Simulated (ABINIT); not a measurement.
# CdSe (F-43m): G0W0 with ABINIT, start to end

Aim: the G0W0 gap of CdSe (F-43m) on PBE, step by step.

Main program and level: ABINIT 10.8.3; PBE and many-body steps on it, plane waves.

**What was measured.**

- Gap 1.69 ± 0.02 eV: direct gap from (alpha E)^2 extrapolation; spectroscopic ellipsometry; 300 K; film (fully relaxed MBE film, 304 nm) on GaAs(100) (“Band gap bowing of binary alloys: Experimental results compared to theoretical tight-binding supercell calculations for CdZnSe”, 2010, arxiv:1007.2297).

## Step 1: Starting point

Symmetry: F-43m, No. 216, cubic system. Conventional cell: a = 6.050 Å, b = 6.050 Å, c = 6.050 Å, α = 90.00°, β = 90.00°, γ = 90.00°. Nearest to Cd lie 4 Se at 2.62 Å. Se has 4 Cd at 2.62 Å nearest. Farther neighbours and most contacts between anions are not listed.

Coordinates:

```cif
data_structure
_symmetry_space_group_name_H-M 'P 1'
_symmetry_Int_Tables_number 1
_cell_length_a 4.2780
_cell_length_b 4.2780
_cell_length_c 4.2780
_cell_angle_alpha 60.000
_cell_angle_beta 60.000
_cell_angle_gamma 60.000
_cell_volume 55.36
loop_
_atom_site_label
_atom_site_type_symbol
_atom_site_fract_x
_atom_site_fract_y
_atom_site_fract_z
_atom_site_occupancy
Cd1 Cd 0.00000 0.00000 0.00000 1
Se2 Se 0.75000 0.75000 0.75000 1
```

 The runs that relaxed it are not among those shown.

## Step 2: Ground state

This step: ABINIT 10.8.3; DFT, PBE, plane waves, norm-conserving pseudopotentials.

The ground-state density comes first.

File run.abi:

```
acell 3*1.0 Angstrom
rprim 
  0.000000000000 3.025000000000 3.025000000000
  3.025000000000 0.000000000000 3.025000000000
  3.025000000000 3.025000000000 0.000000000000
ntypat 2
znucl 48 34
natom 2
typat 1 2
xred 
  0.000000000000 0.000000000000 0.000000000000
  0.750000000000 0.750000000000 0.750000000000
pp_dirpath "pseudos"
pseudos "Cd.upf, Se.upf"
ecut 48
ngkpt 6 6 6
nshiftk 1
shiftk 0 0 0
kptopt 1
chksymbreak 0
nband 27
occopt 1
tolvrs 1e-10
nstep 60
prtwf 0
optforces 0
optstress 0
indata_prefix "in"
outdata_prefix "out"
tmpdata_prefix "tmp"
```

Started as:

```
$ OMP_NUM_THREADS=1 mpirun -n 4 abinit run.abi > log
```

Numbers of over 12 decimals in the logs are rounded to 6 here.

What it wrote:

```text
.Version 10.8.3 of ABINIT. v10.8.2 released Aug 2026.

 Symmetries : space group F-4 3 m (#216); Bravais cF (face-center cubic)
================================================================================
 Values of the parameters that define the memory need of the present run
     intxc =       0    ionmov =       0      iscf =       7    lmnmax =       6
     lnmax =       6     mgfft =      54  mpssoang =       3    mqgrid =    3001
     natom =       2  nloc_mem =       1    nspden =       1   nspinor =       1
    nsppol =       1      nsym =      24    n1xccc =    2501    ntypat =       2
    occopt =       1   xclevel =       2
-    mband =          27        mffmem =           1         mkmem =           4
       mpw =        5978          nfft =      157464          nkpt =          16
================================================================================
  Rough estimation (10% accuracy) of disk space for files :
================================================================================

--------------------------------------------------------------------------------
------------- Echo of variables that govern the present computation ------------
--------------------------------------------------------------------------------
 -outvars: echo values of preprocessed input variables --------
            acell      1.8897261259E+00  1.8897261259E+00  1.8897261259E+00 Bohr

      chksymbreak           0
             ecut      4.80000000E+01 Hartree
-          fftalg         312

              ixc     -101130
              kpt      0.00000000E+00  0.00000000E+00  0.00000000E+00
                       1.66666667E-01  0.00000000E+00  0.00000000E+00
                       3.33333333E-01  0.00000000E+00  0.00000000E+00
                       5.00000000E-01  0.00000000E+00  0.00000000E+00
                       1.66666667E-01  1.66666667E-01  0.00000000E+00
                       3.33333333E-01  1.66666667E-01  0.00000000E+00
                       5.00000000E-01  1.66666667E-01  0.00000000E+00
                      -3.33333333E-01  1.66666667E-01  0.00000000E+00
                      -1.66666667E-01  1.66666667E-01  0.00000000E+00
   [... 5 further rows ...]
                      -3.33333333E-01  3.33333333E-01  1.66666667E-01
                      -3.33333333E-01  5.00000000E-01  1.66666667E-01
         kptrlatt        6    0    0      0    6    0      0    0    6
          kptrlen      4.85054451E+01
P           mkmem           4
            natom           2
            nband          27
            ngfft          54      54      54
             nkpt          16
            nstep          60
             nsym          24
           ntypat           2
              occ      2.000000  2.000000  2.000000  2.000000  2.000000  2.000000
                       2.000000  2.000000  2.000000  2.000000  2.000000  2.000000
                       2.000000  2.000000  2.000000  2.000000  2.000000  2.000000
                       2.000000  2.000000  2.000000  2.000000  0.000000  0.000000
[...]
optforces           0
        optstress           0
            prtwf           0
            rprim      0.0000000000E+00  3.0250000000E+00  3.0250000000E+00
[...]
spgroup         216

           tolvrs      1.00000000E-10

             xred      0.0000000000E+00  0.0000000000E+00  0.0000000000E+00
[...]
znucl       48.00000   34.00000

================================================================================

 chkinp: Checking input parameters for consistency.

================================================================================
== DATASET  1 ==================================================================
-   mpi_nproc: 4, omp_nthreads: 1 (-1 if OMP is not activated)

--- !DatasetInfo
iteration_state: {dtset: 1, }
dimensions: {natom: 2, nkpt: 16, mband: 27, nsppol: 1, nspinor: 1, nspden: 1, mpw: 5978, }
cutoff_energies: {ecut:  48.0, pawecutdg:  -1.0, }
electrons: {nelect:   4.40000000E+01, charge:   0.00000000E+00, occopt:   1.00000000E+00, tsmear:   1.00000000E-02, }

 Real(R)+Recip(G) space primitive vectors, cartesian coordinates (Bohr,Bohr^-1):
 R(1)=  0.0000000  5.7164215  5.7164215  G(1)= -0.0874673  0.0874673  0.0874673
 R(2)=  5.7164215  0.0000000  5.7164215  G(2)=  0.0874673 -0.0874673  0.0874673
 R(3)=  5.7164215  5.7164215  0.0000000  G(3)=  0.0874673  0.0874673 -0.0874673
 Unit cell volume ucvol=  3.7359644E+02 bohr^3
 Angles (23,13,12)=  6.00000000E+01  6.00000000E+01  6.00000000E+01 degrees

 getcut: wavevector=  0.0000  0.0000  0.0000  ngfft=  54  54  54
         ecut(hartree)=     48.000   => boxcut(ratio)=   2.14248

--- Pseudopotential description ------------------------------------------------
- Cd Generated using ONCVPSP code by D. R. Hamann
- 48.00000  20.00000  171031                  znucl, zion, pspdat
12 -101130 2 -1 1368                          pspcod,pspxc,lmax,lloc,mmax
     nproj     2     2     2
  pspatm : epsatm=   19.67729986
         --- l  ekb(1:nproj) -->
[...]
pspatm: atomic psp has been read  and splines computed

- Se Generated using ONCVPSP code by D. R. Hamann
- 34.00000  24.00000  171031                  znucl, zion, pspdat
12 -101130 2 -1 1214                          pspcod,pspxc,lmax,lloc,mmax
     nproj     2     2     2
  pspatm : epsatm=   25.39064422
         --- l  ekb(1:nproj) -->
[...]
pspatm: atomic psp has been read  and splines computed

   1.98298954E+03                                ecore*ucvol(ha*bohr**3)
--------------------------------------------------------------------------------

_setup2: Arith. and geom. avg. npw (full set) are    5930.014    5930.001

================================================================================

--- !BeginCycle
iteration_state: {dtset: 1, }
solver: {iscf: 7, nstep: 60, nline: 4, wfoptalg: 0, }
tolerances: {tolvrs: 1.00E-10, }

     iter   Etot(hartree)      deltaE(h)  residm     vres2
 ETOT  1  -511.97248319212    -5.120E+02 1.783E+00 5.151E+02
 ETOT  2  -513.43493119988    -1.462E+00 2.693E-02 3.315E+02
 ETOT  3  -513.46959940705    -3.467E-02 2.477E-03 1.003E+01
 ETOT  4  -513.46997818336    -3.788E-04 1.466E-03 3.137E+00
 ETOT  5  -513.47021929381    -2.411E-04 5.949E-03 2.651E-02
 ETOT  6  -513.47022264738    -3.354E-06 6.327E-04 3.361E-03
 ETOT  7  -513.47022281944    -1.721E-07 1.647E-04 1.614E-03
 ETOT  8  -513.47022292655    -1.071E-07 8.203E-05 5.732E-05
 ETOT  9  -513.47022293231    -5.751E-09 1.667E-05 6.445E-06
 ETOT 10  -513.47022293283    -5.284E-10 1.695E-05 5.962E-09
 ETOT 11  -513.47022293284    -5.116E-12 3.335E-06 4.526E-10
 ETOT 12  -513.47022293284     3.411E-13 3.441E-06 5.679E-11

 At SCF step   12       vres2   =  5.68E-11 < tolvrs=  1.00E-10 =>converged.

--- !ResultsGS
iteration_state: {dtset: 1, }
comment   : Summary of ground state results
lattice_vectors:
- [  0.0000000,   5.7164215,   5.7164215, ]
- [  5.7164215,   0.0000000,   5.7164215, ]
- [  5.7164215,   5.7164215,   0.0000000, ]
lattice_lengths: [   8.08424,    8.08424,    8.08424, ]
lattice_angles: [ 60.000,  60.000,  60.000, ] # degrees, (23, 13, 12)
lattice_volume:   3.7359644E+02
convergence: {deltae:  3.411E-13, res2:  5.679E-11, residm:  3.441E-06, diffor:  0.000E+00, }
etotal    :  -5.13470223E+02
entropy   :   0.00000000E+00
fermie    :   1.85907650E-01
cartesian_stress_tensor: null
pressure_GPa: null
xred      :
- [  0.0000E+00,   0.0000E+00,   0.0000E+00, Cd]
- [  7.5000E-01,   7.5000E-01,   7.5000E-01, Se]
cartesian_forces: null
force_length_stats: {min: null, max: null, mean: null, }

 Integrated electronic density in atomic spheres:
 ------------------------------------------------
 Atom  Sphere_radius  Integrated_density
    1        2.00000         17.17780955
    2        2.00000         21.24822845
================================================================================

 ----iterations are completed or convergence reached----

 Mean square residual over all n,k,spin=   79.684E-10; max=  34.406E-07
 reduced coordinates (array xred) for    2 atoms
       0.000000000000      0.000000000000      0.000000000000
       0.750000000000      0.750000000000      0.750000000000
 rms dE/dt=  0.0000E+00; max dE/dt=  0.0000E+00; dE/dt below (all hartree)
    1       0.000000000000      0.000000000000      0.000000000000
    2       0.000000000000      0.000000000000      0.000000000000

 cartesian coordinates (angstrom) at end:
    1      0.000000     0.000000     0.000000
    2      4.537500     4.537500     4.537500
 length scales=  1.889726125908  1.889726125908  1.889726125908 bohr
              =  1.000000000000  1.000000000000  1.000000000000 angstroms
 prteigrs : about to open file out_EIG
 Fermi (or HOMO) energy (hartree) =   0.18591   Average Vxc (hartree)=  -0.34586
 Eigenvalues (hartree) for nkpt=  16  k points:
 kpt#   1, nband= 27, wtk=  0.00463, kpt=  0.0000  0.0000  0.0000 (reduced coord)
  -7.42416   -5.19971   -5.19971   -5.19971   -3.55260   -2.12118   -2.12118   -2.12118
  -1.53091   -1.53091   -1.53091   -1.53078   -1.53078   -0.28021   -0.10771   -0.10771
  -0.10771   -0.09334   -0.09334    0.18591    0.18591    0.18591    0.20941    0.40450
   0.40450    0.40450    0.54813
 prteigrs : prtvol=0 or 1, do not print more k-points.

--- !EnergyTerms
iteration_state     : {dtset: 1, }
comment             : Components of total free energy in Hartree
kinetic             :  2.08094230499401E+02
hartree             :  2.09158217344756E+02
xc                  : -5.30494037485841E+01
Ewald energy        : -2.29369190464634E+02
psp_core            :  5.30783835888090E+00
local_psp           : -5.77272126421859E+02
non_local_psp       : -7.63397885007982E+01
total_energy        : -5.13470222932838E+02
total_energy_eV     : -1.39722365620354E+04
band_energy         : -8.20374146030245E+01

== END DATASET(S) ==============================================================
================================================================================

 -outvars: echo values of variables after computation  --------
           etotal     -5.1347022293E+02
            nband          27
             nkpt          16
          spgroup         216
 [... the other variables as echoed above ...]

 Calculation completed.
```

Run time: 29 s. Hardware: 4 MPI ranks of Arm Neoverse V2, shared host; peak memory 0.41 GiB; 1.9 min of CPU time.

This step gave:

```yaml
total_energy: -13972.2366 eV
gap: 0.6395 eV
k_of_the_valence_top: 0, 0, 0
k_of_the_conduction_bottom: 0, 0, 0
least_direct_gap: 0.6395 eV
```

The gap is direct, at Γ.

(Continued in part 2 of 3.)

[Paths, hosts, dates, memory and timing lines, banners, echoed tables and standing remarks are left out of the program output.]

[Logs are printed without paths, hosts, clocks, repeated set-up lines and the standing remarks that a program may print on its own settings, such as how far it seeks lower states.]

[Runs of the session that timed out or met a known fault of the program may be left out.]

[Hosts, paths, dates, database ids (printed as entryN), source tags and the programs' standing remarks are cut or masked in the printed files.]

[G0W0 gaps are taken among the corrected bands and points alone; a level outside them can change the order at an edge.]

[Where the unnamed code stands beside ABINIT at settings called matched, ABINIT's density can come from a denser mesh and the files from another edition; pairs whose starting gaps differed by over 0.03 eV were left out, so agreement reads better than it is.]
